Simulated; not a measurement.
# Charge state +2 of V_S (site 1) in SrAl2S4 (Cccm), part 2 of 2

Aim: the structure, spin and electronic states of V_S (site 1) in SrAl2S4 (Cccm) with charge +2. The model is a cell of 56 host atoms with 1 S taken out.

Plane-wave PAW DFT, PBEsol; relaxation and single points of a defect supercell at fixed charge in a uniform background.

So far: Starting point; Geometry, PBEsol.

## Step 3: Single point

Level of this step: plane-wave PAW DFT, PBEsol; single point of a charged defect supercell on the structure relaxed with PBEsol.

The relaxed structure is kept and the sampling changed to a 2×2×2 shifted mesh. This run also reports how far each state near the gap is spread.

The sampling is now a 2×2×2 shifted mesh.

Input file qp2.point/input.yaml:

```yaml
crystal:
  checkpoint: "../qp2.relax.run"
  host: checkpoint
total_charge: 2
basis:
  ecutwfc: 420
  xc_grid: 2
hamiltonian:
  xc: pbesol
kpoints:
  mp_grid: { grid: [2, 2, 2], shift: [0.5, 0.5, 0.5] }
scf:
  occupations: { method: fermi_dirac, width: 0.01 }
  max_iter: 100
output:
  forces: true
  eigenvalues: true
  charged_corrections:
    epsilon: [5.15, 4.65, 4.64]
    static_epsilon: [9.32, 8.46, 7.92]
    defect_position: [0.323636, 0.676364, 0.591067]
  eigenstates: { localisation: true }
  populations: true
  band_densities: [{ bands: [v1, v1] }, { bands: [c1, c1] }]
  write_density: true
  write_potential: true
  volumetric_format: npy
checkpoint:
  read: "../qp2.relax.run"
  write: "../qp2.point.run"
  compress: false
  write_wavefunctions: false
  write_every: 100000
```

The run is started by

```bash
$ dft run input.yaml --threads 4 --pin off --max-ram 7536MiB --backend cpu --events-out ev --progress --plain --runs-dir out
```

Numbers of over 12 decimals in the logs are rounded to 6 here.

Log:

```text
[...]
crystal.checkpoint: the structure is that of <dir>, a `relax` run, at its step 11: its result, under pbesol at a charge of 2 e; 55 atoms read, 0 with a starting moment; crystal.structure_sha256 for this input is
[...]
Crystal: 55 atoms, lattice volume = 1277.713 Å³
Basis set: ecut = 420 eV, 24919 PW (Γ), exchange–correlation on 200×162×160 points (8 copies of the dense FFT grid, shifted against one another)
Bands: 211, of which v1, the nominal top of the filled ones, is band 156 counted from 1 (155 counted from 0)
Symmetry: 1 space group operations
[...]
k-points: 4 of 8 (time reversal used)
[...]
iter 1 solved again at ethr=4.66e-7 eV; its pass at ethr=3.10e-3 eV (dr2=1.45e-3 eV) is discarded
[...]
SCF iter   6: F=-63853.205690 eV  HF=-63853.205690 eV  |F-HF|=3.60e-8  |Δ(HF+E_count)|=   2.82e-7  Δρ=7.81e-7  dr2=1.96e-8  ethr=3.21e-11  ⟨swp⟩=14.5  Hψ=7023  notcnv=0
SCF 1 converged in 6 iterations: F = -63853.205690 eV  dr2 = 1.96e-8
[...]
SCF converged after 6 iterations
Free energy (F): -63853.205690 eV
[...]
Internal energy: -63853.205690 eV  (E = F + TS)
E sigma→0 (E₀):  -63853.205690 eV
Fermi energy:    5.642301 eV
[...]
--- Forces (eV/Å), atoms counted from 1 ---
  atom   1  Sr     0.00096179     0.00052398    -0.00413742
  atom   2  Sr    -0.00006669    -0.00790403     0.00162622
  [... 3 atoms left out ...]
  atom   6  Sr    -0.00416674     0.00074660    -0.00000283
  [... 3 atoms left out ...]
  atom  10  Al    -0.00725785     0.00977032    -0.00264035
  [... 1 atom left out ...]
  atom  12  Al    -0.00551361    -0.00414846    -0.00633716
  atom  13  Al    -0.00047106     0.00725628    -0.00062131
  [... 14 atoms left out ...]
  atom  28  S     -0.01533206    -0.01480072    -0.00196525
  atom  29  S     -0.01375560    -0.01097706    -0.00501356
  atom  30  S     -0.00705242    -0.00189183    -0.00609660
  [... 14 atoms left out ...]
  atom  45  S      0.02367149     0.01157104     0.01462956
  [... 9 atoms left out ...]
  atom  55  S     -0.01815206    -0.00016668    -0.01267131
  max |Σ_I F_I| component: 4.19e-5 eV/Å
[...]
F Makov-Payne    = n/a  (the rows are of the electrons' constant alone; dft place-levels tells what screens the charge)
[...]
--- Band table (eV) ---
[...]
[... further k-points left out ...]
--- Löwdin populations: 55 sites ---
  site symbol       q [e]
     0     Sr      8.3091
     1     Sr      8.3109
  [... 3 atoms left out ...]
     5     Sr      8.3108
  [... 3 atoms left out ...]
     9     Al      2.4104
  [... 1 atom left out ...]
    11     Al      2.4179
    12     Al      2.3842
  [... 14 atoms left out ...]
    27      S      6.4575
    28      S      6.5955
    29      S      6.5406
  [... 14 atoms left out ...]
    44      S      6.5275
  [... 9 atoms left out ...]
    54      S      6.5273
  spilling = 0.012182 (of n_electrons = 312.000000)
--- Band densities, each state counted as filled ---
  window                                       electrons  max residual (eV)  cut levels
  bands: [v1, v1]                               2.000000             3.4e-9           0
  bands: [c1, c1]                               2.000000             1.2e-4           0
```

Elapsed: 88 s, on 4 threads of Arm Neoverse V1, shared host; peak memory 4.7 GiB; 5.7 min of CPU time.

Under PBEsol at a 2×2×2 shifted mesh the largest force component on this structure is 0.03 eV/Å.

From eigenstates.tsv, first k-point; energies on the run's zero. The participation number counts the atoms that a state is spread over, of 55; bands count from 0.

| spin | band | energy (eV) | occupation | participation | largest share on | share |
| --- | --- | --- | --- | --- | --- | --- |
| both | 150 | 3.914 | 2.00 | 31.7 | S31 | 0.06 |
| both | 151 | 3.983 | 2.00 | 26.6 | S49 | 0.08 |
| both | 152 | 4.029 | 2.00 | 27.9 | S50 | 0.07 |
| both | 153 | 4.134 | 2.00 | 29.3 | S36 | 0.06 |
| both | 154 | 4.194 | 2.00 | 23.3 | S42 | 0.07 |
| both | 155 | 4.298 | 2.00 | 19.6 | S38 | 0.07 |
| both | 156 | 6.974 | 0.00 | 4.1 | Al13 | 0.47 |
| both | 157 | 7.734 | 0.00 | 12.7 | Al10 | 0.16 |
| both | 158 | 8.217 | 0.00 | 39.4 | Al10 | 0.05 |
| both | 159 | 8.259 | 0.00 | 34.5 | Al10 | 0.08 |
| both | 160 | 8.308 | 0.00 | 33.8 | Al10 | 0.06 |

Under PBEsol at the first k-point of a 2×2×2 shifted mesh, the highest filled state is spread over 20 of 55 atoms, and the lowest empty one, 2.68 eV above it, is spread over 4 of 55 atoms.

Valence electrons by atom (Löwdin), nearest atoms first, with the excess over far atoms of the same element, which can also hold differences between inequivalent host sites (the log counts sites from 0):

| atom | distance from the centre (Å) | electrons | excess |
| --- | --- | --- | --- |
| Al13 | 2.70 | 2.384 | -0.055 |
| S29 | 3.16 | 6.595 | 0.044 |
| Sr2 | 3.23 | 8.311 | -0.001 |
| Sr6 | 3.23 | 8.311 | -0.001 |
| Al10 | 3.45 | 2.410 | -0.029 |
| S28 | 3.47 | 6.458 | -0.094 |
| S30 | 3.69 | 6.541 | -0.011 |
| Al12 | 3.77 | 2.418 | -0.021 |

Smooth density of the highest filled band in the ab plane at fractional z = 0.591, through the centre, with atoms of Sr and Al and S within 0.45 Å of it.

Values in units of 1e-2 Å⁻³, 13 rows by 16 columns, each cell a mean:
```
0.0 0.0 0.1 0.1 0.0 0.0 0.0 0.0 0.0 0.1 0.1 0.1 0.1 0.0 0.0 0.0
0.0 0.0 0.0 0.0 0.0 0.0 0.1 0.0 0.1 0.2 0.1 0.0 0.0 0.0 0.0 0.0
0.0 0.0 0.0 0.0 0.0 0.0 0.0 0.0 0.0 0.1 0.1 0.4 0.4 0.1 0.0 0.0
0.1 0.1 0.0 0.0 0.0 0.0 0.0 0.0 0.0 0.0 0.0 0.5 1.8 0.8 0.3 0.0
0.3 0.7 0.1 0.0 0.0 0.0 0.0 0.0 0.0 0.2 0.2 0.1 0.9 1.5 2.3 0.2
0.1 1.0 0.4 0.1 0.0 0.0 0.0 0.0 0.0 0.1 0.7 0.2 0.1 0.7 1.7 0.4
0.0 0.1 0.3 0.1 0.0 0.0 0.0 0.0 0.0 0.0 0.1 0.1 0.0 0.0 0.2 0.1
0.0 0.1 0.1 0.1 0.0 0.0 0.0 0.0 0.0 0.0 0.0 0.0 0.0 0.0 0.0 0.0
0.0 0.1 0.1 0.1 0.1 0.0 0.0 0.0 0.0 0.0 0.0 0.0 0.0 0.0 0.0 0.0
0.0 0.0 0.0 0.5 1.0 0.1 0.0 0.0 0.0 0.0 0.0 0.0 0.0 0.1 0.0 0.0
0.1 0.1 0.0 0.2 1.3 1.0 1.0 0.1 0.3 0.5 0.1 0.0 0.1 0.2 0.1 0.0
0.0 0.2 0.1 0.0 0.1 0.9 2.5 0.3 0.4 1.8 1.1 0.1 0.1 0.3 0.1 0.0
0.0 0.1 0.1 0.0 0.0 0.1 0.5 0.2 0.1 0.6 0.8 0.3 0.0 0.0 0.0 0.0
```
Columns run along a (14.7 Å), rows up along b (12.0 Å). Atoms in or near the plane, at fractional coordinates: Sr at (0.37, 0.89), Sr at (0.87, 0.38), Al at (0.02, 0.98), Al at (0.62, 0.38), Al at (0.13, 0.37), Al at (0.63, 0.87), S at (0.84, 0.16), S at (0.34, 0.16), S at (0.84, 0.66).

Smooth density of the lowest empty band in the ab plane at fractional z = 0.591, through the centre, with atoms of Sr and Al and S within 0.45 Å of it.

Ten steps, logarithmic in the rise over the least value, from '0' (0.00 × 1e-2 Å⁻³) to '9' (2.89 × 1e-2 Å⁻³), each cell a mean:
```
33331000000123212210000000000000000000013
45542012322112422321000000000000000000002
34553124555443233221000000000000000000000
12443135666665542321000000000000000000000
00111256777777665222100000000000000000000
00000357888887776531000000000000000000000
00001357899998876643100000000000000000000
00110257899999887654200100000000000000000
00022125789999987665310111000000000000000
00013322578999987765421011000000000000000
01101342146788887765432012100000000000000
01111133203567777665432001210000000000000
00111002210134555555432101110000000000000
00111000111001234443321000121000000010000
00011000000000011222110001122100000001000
00011100000000000000000012212211000011100
00001110000000000000000012222221100000000
00000010001100000000000001122221111000000
11100000000221000000000000000111122100000
11210000000121010000000000000011211110000
01221000000011011000000000000001121121100
10111011111000000000000000000000001222222
32210012221110000000000000000000000012233
23321001111221001000000000000000000001123
```
Columns run along a (14.7 Å), rows up along b (12.0 Å). Atoms in or near the plane, at fractional coordinates: Sr at (0.37, 0.89), Sr at (0.87, 0.38), Al at (0.02, 0.98), Al at (0.62, 0.38), Al at (0.13, 0.37), Al at (0.63, 0.87), S at (0.84, 0.16), S at (0.34, 0.16), S at (0.84, 0.66).

Valence density in the ab plane at fractional z = 0.591, through the centre, with atoms of Sr and Al and S within 0.45 Å of it. It is the smooth field of the valence electrons, not physical close to the nuclei.

Values in e/Å³, 13 rows by 16 columns, each cell a mean:
```
0.1 0.2 0.2 0.2 0.1 0.9 0.8 0.1 0.1 0.2 0.3 0.2 0.0 0.0 0.0 0.1
0.1 0.1 0.1 0.0 0.0 0.9 2.4 0.8 0.1 0.2 0.1 0.1 0.0 0.0 0.0 0.0
0.0 0.1 0.0 0.0 0.0 0.1 0.8 0.8 0.1 0.1 0.1 0.3 0.3 0.1 0.0 0.0
0.1 0.1 0.0 0.0 0.0 0.0 0.0 0.1 0.1 0.1 0.1 0.2 0.9 0.7 0.2 0.0
0.1 0.4 0.2 0.0 0.0 0.0 0.0 0.0 0.2 0.4 0.2 0.1 0.6 0.8 0.7 0.1
0.1 0.6 0.7 0.2 0.0 0.0 0.0 0.0 0.1 0.6 0.8 0.2 0.1 0.5 0.5 0.1
0.1 0.2 0.5 0.3 0.0 0.0 0.0 0.0 0.1 0.3 0.6 0.3 0.1 0.3 0.2 0.1
0.1 0.2 0.2 0.1 0.0 0.0 0.0 0.0 0.1 0.1 0.2 0.2 0.1 1.2 1.8 0.3
0.1 0.2 0.1 0.2 0.1 0.0 0.0 0.0 0.0 0.1 0.1 0.2 0.1 0.4 1.9 1.1
0.1 0.1 0.1 0.3 0.7 0.3 0.0 0.0 0.0 0.1 0.1 0.3 0.6 0.4 0.2 0.3
0.2 0.2 0.1 0.1 0.8 0.8 0.4 0.0 0.1 0.2 0.1 0.1 0.8 0.8 0.5 0.1
0.2 0.7 0.5 0.1 0.3 0.8 0.7 0.1 0.1 0.6 0.5 0.1 0.2 0.8 0.9 0.2
0.2 0.5 0.7 0.2 0.1 0.2 0.3 0.1 0.1 0.4 0.7 0.3 0.0 0.1 0.3 0.2
```
Columns run along a (14.7 Å), rows up along b (12.0 Å). Atoms in or near the plane, at fractional coordinates: Sr at (0.37, 0.89), Sr at (0.87, 0.38), Al at (0.02, 0.98), Al at (0.62, 0.38), Al at (0.13, 0.37), Al at (0.63, 0.87), S at (0.84, 0.16), S at (0.34, 0.16), S at (0.84, 0.66).

From the caveats of place-levels on the PBEsol run of this state at a 2×2×2 shifted mesh, each cut to its opening words:

- charge +2: it parts from the run that its charge is read beside by 2 carriers, of which the mean alone is read, by its potential at epsilon [5.15, 4.65, 4.64], taken for [...]
- charge +2: its alignment with the host at atomic sites is doubtful: the mean over the far sites moves by -0.1303 eV from their farther parts to their nearer, more than [...]
- charge +2: the far atoms show a dipole or second moment of the defect's charge, for which the correction takes or leaves out 0.428 eV: further moments aren't read, and [...]
- charge +2: its displacements don't fall off away from the defect: farther atoms stand 0.049 Å off the host's places

## Step 4: Outcome

```yaml
charge: +2
total_moment: none, the run has no spin polarisation
energy_gained_in_the_first_finished_relaxation_of_this_state_as_set_up: 2.69 eV, from the randomly displaced start
largest_displacement_from_the_ideal_sites: 1.17 Å
atoms_nearest_to_the_centre: Al 2.70, S 3.16, Sr 3.23, Sr 3.23, Al 3.45, S 3.47 Å
correction_by_place_levels_image_charge_and_alignment_pbesol: 0.43 eV
highest_filled_state_at_the_first_k_point: spread over 20 of 55 atoms
lowest_empty_state_at_the_first_k_point: 2.68 eV above it, spread over 4 of 55 atoms
```

At charge +2 the cell relaxes by 2.69 eV from its start (a figure that depends in part on that start) in its first finished relaxation; after the last one (PBEsol) atoms stand up to 1.17 Å from the ideal sites; at the first k-point the highest filled state is spread over 20 of 55 atoms and the lowest empty one lies 2.68 eV above it. place-levels (PBEsol) holds charge +2 at 0 μB, and puts (+2/+1) at 1.21 eV above the valence top, with a gap of 3.80 eV. The energy fell by 2.685 eV from the randomly displaced start; against the sites as typed, Al10 ends farthest off, by 1.17 Å, once the mean shift is taken out. Against a neutral run at the same places, place-levels reads the difference in charge as narrow (1.52 Å where it is widest against the cell, wide from 1.60 Å); the carrier so read can be that of either run. Limits: PBEsol makes the gap too small and tends to spread out bound carriers.

[Logs are printed without paths, hosts, clocks, repeated set-up lines and the standing remarks that a program may print on its own settings, such as how far it seeks lower states.]

[Hosts, paths, dates, database ids (printed as entryN), source tags and the programs' standing remarks are cut or masked in the printed files.]

[A defect's name tells the site on which it was built; relaxed atoms can leave that site.]

[For some hosts the program warned that the k-mesh of the response run may be too coarse for force constants and the static dielectric constant; such warnings are not shown here.]
